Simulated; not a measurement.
# Te2Pt (model structure) sheet: optical absorption, part 2 of 2

Wanted: the polarisability per area and the absorbance of a Te2Pt (model structure) sheet. The cell was made here by substitution or stacking, whether or not such a phase is known.

DFT, PBE, plane-wave PAW, default files, scalar-relativistic, independent-particle optical response without local fields.

So far: Set-up; Relaxation.

## 3. Ground state and bands

The self-consistent density comes first; it also tells whether there is a gap, which decides the occupations and the need for a Drude term.

This step: DFT, PBE, plane-wave PAW, default files, scalar-relativistic, ground state.

The cell differs from the one that the last finished run ended in (c 28.893 → 17.780 Å).

input.yaml

```yaml
crystal:
  lattice:
    - [4.0247622073, 2.9e-09, 0.0]
    - [-2.0123811062, 3.4855463143, 0.0]
    - [0.0, 0.0, 17.78]
  atoms:
    - { symbol: Pt, position: [0.3333333333, 0.6666666667, 0.5] }
    - { symbol: Te, position: [0.0, 0.0, 0.5781121162] }
    - { symbol: Te, position: [0.6666666667, 0.3333333333, 0.4218878838] }
kpoints:
  mp_grid: { grid: [8, 8, 1] }
  band_path:
    path:
      - [0.0, 0.0, 0.0]
      - [0.5, 0.0, 0.0]
      - [0.33333333, 0.33333333, 0.0]
      - [0.0, 0.0, 0.0]
    npoints: 20
scf:
  occupations: { method: fermi_dirac, width: 0.05 }
  n_extra_bands: 7
hamiltonian:
  xc: pbe
  pseudopotentials: { kind: paw }
output:
  forces: true
  stress: true
  populations: true
  write_bands: true
  write_density: true
  write_potential: true
  elf: true
  volumetric_format: npy
```

On the command line:

```sh
$ dft run input.yaml --threads 4 --pin off --max-ram 8192MiB --backend cpu --events-out ev --progress --plain --runs-dir out
```

Numbers of over 12 decimals in the logs are rounded to 6 here.

What it wrote:

```text
[...]
Crystal: 3 atoms, lattice volume = 249.427 Å³
Basis set: ecut = 420 eV, 4895 PW (Γ), exchange–correlation on 54×54×240 points (8 copies of the dense FFT grid, shifted against one another)
Bands: 32, of which v1, the nominal top of the filled ones, is band 25 counted from 1 (24 counted from 0)
Symmetry: 12 space group operations
[...]
k-points: 10 of 64
[...]
SCF iter   1: F=—  HF=-26484.020918 eV  |F-HF|=—  |Δ(HF+E_count)|=         —  Δρ=1.90e-3  dr2=9.10e-3  ethr=1.77e-3  ⟨swp⟩=8.8  Hψ=1591  notcnv=0  defer=3
[...]
SCF iter   7: F=-26484.020543 eV  HF=-26484.020543 eV  |F-HF|=2.42e-8  |Δ(HF+E_count)|=   1.93e-7  Δρ=2.17e-6  dr2=1.46e-8  ethr=2.00e-10  ⟨swp⟩=18.1  Hψ=2595  notcnv=0
SCF 1 converged in 7 iterations: F = -26484.020543 eV  dr2 = 1.46e-8
[...]
NSCF: frozen V_eff on 61 k-points
SCF converged after 7 iterations
Free energy (F): -26484.020543 eV
[...]
Internal energy: -26484.020491 eV  (E = F + TS)
E sigma→0 (E₀):  -26484.020517 eV
Entropy (-TS):   -0.000051 eV (-0.017 meV/atom)
Fermi energy:    0.895232 eV
[...]
--- Forces (eV/Å), atoms counted from 1 ---
  atom   1  Pt     0.00000000     0.00000000     0.00000000
  atom   2  Te    -0.00000000     0.00000000     0.00434051
  atom   3  Te     0.00000000    -0.00000000    -0.00434051
  max |Σ_I F_I| component: 1.73e-18 eV/Å
--- Stress (GPa, compression-positive) ---
       -0.018794      -0.000000      -0.000000
        0.000000      -0.018794      -0.000000
       -0.000000      -0.000000       0.007698
  P = ⅓ Tr σ = -0.0100 GPa (-0.100 kbar)
--- Band table (eV; the first three rows and the last of 10) ---
  k-point 0: bands = [... 21 lower, -1.3393, -0.0948, 0.5339, 0.5339, 2.8664, 2.8664, 4.3199, 4.6386, ... 3 higher]
  k-point 1: bands = [... 21 lower, -1.6465, 0.0257, 0.1772, 0.3801, 1.9205, 2.6621, 4.7226, 5.0487, ... 3 higher]
  k-point 2: bands = [... 21 lower, -2.1438, -0.7054, -0.1870, 0.1068, 1.3435, 2.5156, 4.4644, 5.3909, ... 3 higher]
  k-point 9: bands = [... 21 lower, -2.4608, -2.0043, -1.0974, -1.0047, 1.5151, 1.8642, 4.8909, 6.8330, ... 3 higher]
--- Löwdin populations: 3 sites ---
  site symbol       q [e]
     0     Pt     17.7199
     1     Te     16.0209
     2     Te     16.0209
  spilling = 0.004766 (of n_electrons = 50.000000)
```

The job ended after 2.9 s (4 threads of Intel Xeon Platinum 8488C (Sapphire Rapids), shared host; peak memory 0.7 GiB).

Numbers from this step:

* free energy: -26484.0205 eV
* Fermi energy: 0.8952 eV
* gap by band count: 0.7986 eV
* electrons: 50
* symmetry operations: 12
* gap on the path: 0.7610 eV
* least direct gap on the path: 1.035 eV

There is a gap, 0.76 eV on the path, so no carriers' term is needed.

Electronic bands along the path, in eV, zero at the Fermi level; v1 is the highest filled band, c1 the lowest empty one:

```csv
point,v4,v3,v2,v1,c1,c2,c3,c4
Γ,-2.23,-0.99,-0.36,-0.36,1.97,1.97,3.42,3.74
halfway,-3.04,-1.60,-1.08,-0.79,0.45,1.62,3.57,4.50
M,-3.21,-2.90,-2.40,-1.96,1.32,1.71,2.81,4.67
halfway,-3.28,-3.11,-1.94,-1.91,0.86,1.17,3.61,5.68
K,-3.40,-2.79,-2.00,-2.00,0.73,0.73,4.06,6.23
halfway,-3.16,-1.70,-1.68,-0.66,0.70,0.96,4.34,4.71
Γ,-2.23,-0.99,-0.36,-0.36,1.97,1.97,3.42,3.74
```

Valence density in the ca plane at fractional y = 0.000, with atoms of Te within 0.2 Å of it. It is the smooth field of the valence electrons, not physical close to the nuclei.

Ten steps, logarithmic in the rise over the least value, from '0' (0 e/Å³) to '9' (14 e/Å³), each cell a mean:
```
00000000000000000000012479852100000000000000
00000000000000000001112345531000000000000000
00000000000000000111222222211000000000000000
00000000000000001222222211100000000000000000
00000000000000001223333211000000000000000000
00000000000000001122222221110000000000000000
00000000000000000111112233321000000000000000
00000000000000000000012357642100000000000000
00000000000000000000012489963100000000000000
```
Atoms in or near the plane, at fractional coordinates: Te at (0.58, 0.00).

Electrostatic potential energy in the ca plane at fractional y = 0.000, with atoms of Te within 0.2 Å of it. With pseudopotentials it is smooth inside the atoms' cores, unlike the true potential.

Ten even steps from '0' (-11 eV) to '9' (5 eV), each cell a mean:
```
99999999999999999999985059813899999999999999
99999999999999999888887202016899999999999999
99999999999999998767777643468999999999999999
99999999999999997644555678889999999999999999
99999999999999997533445688999999999999999999
99999999999999998655666677789999999999999999
99999999999999998877887521147999999999999999
99999999999999999988886116305899999999999999
99999999999999999999984079913899999999999999
```
Atoms in or near the plane, at fractional coordinates: Te at (0.58, 0.00).

## 4. Spectrum

With the density converged, the vertical transitions are summed over the zone.

This step: DFT, PBE, plane-wave PAW, default files, scalar-relativistic, independent-particle optical response without local fields.

input.yaml, the sections that differ from step 3:

```yaml
kpoints:
  mp_grid: { grid: [8, 8, 1] }
scf:
  occupations: { method: fixed }
output:
  optics:
    e_range: [0, 20]
    de: 0.05
    sigma: 0.15
    nscf_kmesh: { grid: [15, 15, 1] }
    bands: { spectra_wanted_up_to: 20 }
# crystal, hamiltonian: as in step 3
```

What it wrote:

```text
[...]
Crystal: 3 atoms, lattice volume = 249.427 Å³
Basis set: ecut = 420 eV, 4895 PW (Γ)
Bands: 30, of which v1, the nominal top of the filled ones, is band 25 counted from 1 (24 counted from 0)
Symmetry: 12 space group operations
[...]
k-points: 10 of 64
[...]
SCF iter   1: F=—  HF=-26484.021427 eV  |F-HF|=—  |Δ(HF+E_count)|=         —  Δρ=1.90e-3  dr2=8.94e-3  ethr=1.77e-3  ⟨swp⟩=5.6  Hψ=1132  notcnv=0  defer=29
[...]
SCF iter  10: F=-26484.020554 eV  HF=-26484.020554 eV  |F-HF|=0.00e0  |Δ(HF+E_count)|=  2.18e-11  Δρ=1.86e-8  dr2=6.51e-13  ethr=1.00e-12  ⟨swp⟩=12.2  Hψ=1277  notcnv=0
SCF 1 converged in 10 iterations: F = -26484.020554 eV  dr2 = 6.51e-13
[...]
output.optics: what the bands over the 110 summed would add to eps1, eps2 and the energy-loss function is held between a lower and an upper bound (7 Lanczos steps). eps1, eps2 and their loss function (loss_summed_bands) are given on every row as the summed bands alone make them. Along an axis, on a row where the two bounds hold the loss function to about 1 % of the greater of itself and 0.5 % of |1/eps|, its cell (loss_completed) is given, with the completed eps1 and eps2 that it is formed of (a cell that is left empty reads nan in the table and null in the record). The two bounds hold it so along every axis on all 401 rows up to 20.000 eV. [rest of the remark cut]
SCF converged after 10 iterations
Free energy (F): -26484.020554 eV
[...]
Internal energy: -26484.020554 eV  (E = F + TS)
E sigma→0 (E₀):  -26484.020554 eV
Fermi energy:    0.533869 eV
[...]
--- Band table (eV; the first three rows and the last of 10) ---
  k-point 0: bands = [... 21 lower, -1.3393, -0.0948, 0.5339, 0.5339, 2.8664, 2.8664, 4.3202, 4.6390, ... 1 higher]
  k-point 1: bands = [... 21 lower, -1.6465, 0.0257, 0.1772, 0.3801, 1.9205, 2.6621, 4.7229, 5.0498, ... 1 higher]
  k-point 2: bands = [... 21 lower, -2.1438, -0.7055, -0.1870, 0.1067, 1.3435, 2.5156, 4.4645, 5.3911, ... 1 higher]
  k-point 9: bands = [... 21 lower, -2.4608, -2.0043, -1.0975, -1.0048, 1.5151, 1.8641, 4.8909, 6.8331, ... 1 higher]
```

The job ended after 24 s (4 threads; peak memory 1.4 GiB; 93 s of CPU time).

This step gave:

```
static polarisability along x                         : 12.71 Å
onset (0.5 % absorbance, or the direct gap if higher) : 1.035 eV
strongest absorbance peak                             : 5.192 eV
peak absorbance                                       : 19.39 %
least direct gap on the mesh                          : 1.035 eV
bands summed                                          : 110
spectra valid up to                                   : 27.47 eV
program's estimate of the k-sum error in Im epsilon   : 0.11 %
electrons in the f-sum                                : 33.34
```

The absorbance of the free sheet, E ∥ x or y has structure finer than the step of the table below, so its rows give means over 1 eV, whole bins alone (the curve runs from 0 to 20 eV). Peaks (eV: height): 1.4: 17.3, 2.4: 13.0, 3.4: 11.4, 5.2: 19.4, 10.0: 11.1.

Absorbance of the free sheet, E ∥ x or y against photon energy; means over each step:

```csv
photon energy (eV),"absorbance of the free sheet, E ∥ x or y (%)"
1,6.88
2,12.4
3,10.1
4,6.25
5,16.1
6,11.1
7,5.61
8,5.79
9,8.10
10,9.92
11,8.06
12,6.81
13,6.03
14,4.27
15,4.07
16,3.54
17,3.01
18,2.52
19,2.93
```

Im polarisability per area, E ∥ x or y against photon energy; read off at these points:

```csv
photon energy (eV),"Im polarisability per area, E ∥ x or y (Å)"
0.50,0
1.00,7.41
1.35,24.1
1.50,20.3
2.00,9.32
2.50,8.71
3.00,4.65
3.50,5.26
4.00,2.05
4.50,4.00
5.00,6.11
5.20,7.37
5.50,5.10
6.00,3.65
6.50,1.74
7.00,1.48
7.50,1.08
8.00,1.14
8.50,1.58
9.00,1.48
9.50,1.65
10.00,1.98
10.50,1.36
11.00,1.30
11.50,0.962
12.00,1.04
12.50,0.780
13.00,0.867
13.50,0.644
14.00,0.503
14.50,0.422
15.00,0.439
15.50,0.419
16.00,0.357
16.50,0.330
17.00,0.272
17.50,0.258
18.00,0.217
18.50,0.215
19.00,0.271
19.50,0.239
20.00,0.228
```

Re polarisability per area, E ∥ x or y against photon energy:

photon energy (eV), Re polarisability per area, E ∥ x or y (Å) and a bar from the least value:
```
        0       12.7 #################
        1       24.9 ##############################
        2        0.1 ###
        3       -1.3 ##
        4        0.1 ###
        5        1.2 ####
        6       -2.9 
        7       -1.4 ##
        8       -0.4 ###
        9       -0.6 ##
       10       -0.7 ##
       11       -1.0 ##
       12       -1.0 ##
       13       -0.9 ##
       14       -0.8 ##
       15       -0.7 ##
       16       -0.6 ##
       17       -0.5 ###
       18       -0.4 ###
       19       -0.4 ###
       20       -0.3 ###
```

## 5. Static response with local fields

A static field by perturbation theory: the induced potential is included, and the Born charges come with it.

This step: DFT, PBE, plane-wave PAW, default files, scalar-relativistic, static field response by perturbation theory with local fields.

input.yaml, the sections that differ from step 4:

```yaml
crystal:
  lattice:
    - [4.0247622073, 2.9e-09, 0.0]
    - [-2.0123811062, 3.4855463143, 0.0]
    - [0.0, 0.0, 17.78]
  atoms:
    - { symbol: Pt, position: [0.3333333333, 0.6666666667, 0.5] }
    - { symbol: Te, position: [0.0, 0.0, 0.5781121162] }
    - { symbol: Te, position: [0.6666666667, 0.3333333333, 0.4218878838] }
  periodic: [true, true, false]
dielectric: {}
# kpoints, scf, hamiltonian: as in step 4
# output: removed
```

What it wrote:

```text
[...]
Warning: crystal.symmetry: narrowed to the stabiliser of the run's FFT grids — unitary ops 12 → 6. A dielectric: run reduces its k-points by its symmetry operations and, unless it solves one direction alone, fills in the field directions that it does not solve by them, which is exact only for operations that map its FFT grids onto themselves: under any other, a row that it fills in would bear another direction's share of the grids' error, or an atom's Born charges a like atom's. Excluded: 6 operations. The run can therefore solve more perturbations, solve them on more k-points, or both, and cost more. [rest of the remark cut]
[...]
Crystal: 3 atoms, lattice volume = 411.811 Å³
Basis set: ecut = 420 eV, 8103 PW (Γ), exchange–correlation on 54×54×400 points (8 copies of the dense FFT grid, shifted against one another)
Bands: 30, of which v1, the nominal top of the filled ones, is band 25 counted from 1 (24 counted from 0)
Symmetry: 12 space group operations
k-points: 21 of 64 (irreducible under 2 space group operations, time reversal used)
[...]
SCF iter   1: F=—  HF=-26484.023334 eV  |F-HF|=—  |Δ(HF+E_count)|=         —  Δρ=1.43e-3  dr2=8.11e-3  ethr=1.77e-3  ⟨swp⟩=7.6  Hψ=3060  notcnv=0  defer=62
[...]
SCF iter   9: F=-26484.020533 eV  HF=-26484.020533 eV  |F-HF|=3.46e-10  |Δ(HF+E_count)|=   1.03e-9  Δρ=5.96e-8  dr2=9.98e-12  ethr=1.00e-12  ⟨swp⟩=20.8  Hψ=4037  notcnv=0
SCF 1 converged in 9 iterations: F = -26484.020533 eV  dr2 = 9.98e-12
[...]
DFPT response loops at Γ: preconditioner auto → none (the input reference at scf.mixing.eps_inf says where Resta's filter doesn't serve); β = 0.50; Broyden in place of MSR1
── the response to a field inside a basis, on 14×14×1 k-points: an SCF that follows is theirs, and a resumed run solves both again ──
Bands: 26, of which v1, the nominal top of the filled ones, is band 25 counted from 1 (24 counted from 0)
k-points: 56 of 196 (irreducible under 2 space group operations, time reversal used)
[...]
Eigensolver: Dense (56 Hₖ)
SCF iter   1: F=—  HF=-26484.002735 eV  |F-HF|=—  |Δ(HF+E_count)|=         —  Δρ=9.96e-5  dr2=2.46e-5  ethr=1.00e-1
[...]
SCF iter   4: F=-26484.002734 eV  HF=-26484.002734 eV  |F-HF|=1.45e-7  |Δ(HF+E_count)|=   2.90e-7  Δρ=3.53e-6  dr2=8.30e-8  ethr=8.14e-9
SCF 1 converged in 4 iterations: F = -26484.002734 eV  dr2 = 8.30e-8
[...]
SCF converged after 9 iterations
Free energy (F): -26484.020533 eV
[...]
Internal energy: -26484.020533 eV  (E = F + TS)
E sigma→0 (E₀):  -26484.020533 eV
Fermi energy:    -4.775509 eV
[...]
--- Band table (eV; the first three rows and the last of 21) ---
  k-point 0: bands = [... 21 lower, -6.6487, -5.4042, -4.7755, -4.7755, -2.4430, -2.4430, -0.9711 (-0.9716°), -0.6878, ... 1 higher]
  k-point 1: bands = [... 21 lower, -6.9559, -5.2837, -5.1322, -4.9293, -3.3889, -2.6473, -0.5537 (-0.5550°), -0.3169, ... 1 higher]
  k-point 2: bands = [... 21 lower, -7.4532, -6.0149, -5.4964, -5.2026, -3.9659, -2.7938, -0.8450 (-0.8450°), 0.1062, ... 1 higher]
  k-point 20: bands = [... 21 lower, -7.6530, -7.0333, -6.6882, -5.7411, -3.9769, -3.1912, -0.2926, 0.6516, ... 1 higher]
  ° read free of the cell's end (the report's vacuum.weakly_bound_levels)
--- Dielectric response (ions clamped): 3 representative field directions + reference, inside a basis on a mesh of 196 k-points (Σ response iterations 15) ---
  ε∞ (high-frequency dielectric tensor):
        6.041976     0.000000     0.000000
        0.000000     6.041976     0.000000
        0.000000     0.000000     1.188141
  α∞ (the layer's polarisability for a field applied outside it; Å, Gaussian; ε∞ is over the cell's 29.355 Å):
       11.778174     0.000000     0.000000
        0.000000    11.778174     0.000000
        0.000000     0.000000     0.439501
  Born effective charges Z* (e; rows j = field, columns β = displacement):
    site 0:
         1.48898    0.00000   -0.00000
         0.00000    1.48898   -0.00000
         0.00000    0.00000   -0.05281
    site 1:
        -0.74449   -0.00000    0.00000
        -0.00000   -0.74449    0.00000
        -0.00000   -0.00000    0.02640
    site 2:
        -0.74449   -0.00000    0.00000
        -0.00000   -0.74449    0.00000
        -0.00000   -0.00000    0.02640
  Z* charge neutrality: 2.793e-3 e pre-enforcement
  solved inside a basis spanned on kpoints, on 14×14×1 k-points, its susceptibility summed on 16×16×2: ε∞ is read to err by 2.3e-2, Z* by 2.1e-2 e (field_mesh: kpoints solves on kpoints); Z* is corrected for what the basis lacks
```

Wall time 53 s (4 threads); peak memory 1.8 GiB; 3.3 min of CPU time.

This step gave:

```
static polarisability along x : 11.78 Å
```

Polarisability per area with local fields (Å):

```
11.78  0.00  0.00
 0.00 11.78  0.00
 0.00  0.00  0.44
```

Diagonal elements. Born, by row:

```csv
atom,Z*xx (e),Z*yy (e),Z*zz (e)
Pt1,1.489,1.489,-0.053
Te2,-0.744,-0.744,0.026
Te3,-0.744,-0.744,0.026
```

The principal values of the polarisability per area with local fields are 0.44, 11.78 and 11.78 Å.

## 6. Results

| Property | Result |
| --- | --- |
| gap on the path | 0.761 eV |
| least direct gap on the path | 1.03 eV |
| static polarisability along x | 12.7 Å |
| onset (0.5 % absorbance, or the direct gap if higher) | 1.03 eV |
| strongest absorbance peak | 5.19 eV |
| peak absorbance | 19.4 % |
| static polarisability along x (static response with local fields) | 11.8 Å |

What this shows: At this level (PBE, independent particles) the Te2Pt sheet has a static in-plane polarisability of 12.71 Å (11.78 Å with local fields) and absorbs 12.5 % of green light at normal incidence. The gap is indirect (0.76 eV), so absorption without phonons can begin only at the direct gap of 1.03 eV. Lines 0.15 eV wide carry a tail of absorption under the direct gap, past the threshold already at 0.85 eV. In the base run the highest peak of the absorbance is 19.4 % of normally incident light, at 5.19 eV (E ∥ x, up to 20 eV). With local fields and the functional's kernel the static response is 11.8 against 12.7 for independent particles (-7 %). In the base spectrum excitons and phonon-assisted transitions are missing, and so are local fields; PBE gaps are as a rule too small, which pulls the onset down and the polarisability up. In the base run ε includes the program's bounded estimate of what the bands above those summed add. Spin-orbit coupling is left out although heavy atoms are present. In the base run the cell is 17.8 Å high, and the in-plane polarisability is (ε − 1) times that height over 4π; a run in another cell uses its own height. Besides steps told in other documents, this task had 1 step that the program refused or didn't finish; those not told in a step above aren't shown.

[Logs are printed without paths, hosts, clocks, repeated set-up lines and the standing remarks that a program may print on its own settings, such as how far it seeks lower states.]

[Hosts, paths, dates, database ids (printed as entryN), source tags and the programs' standing remarks are cut or masked in the printed files.]
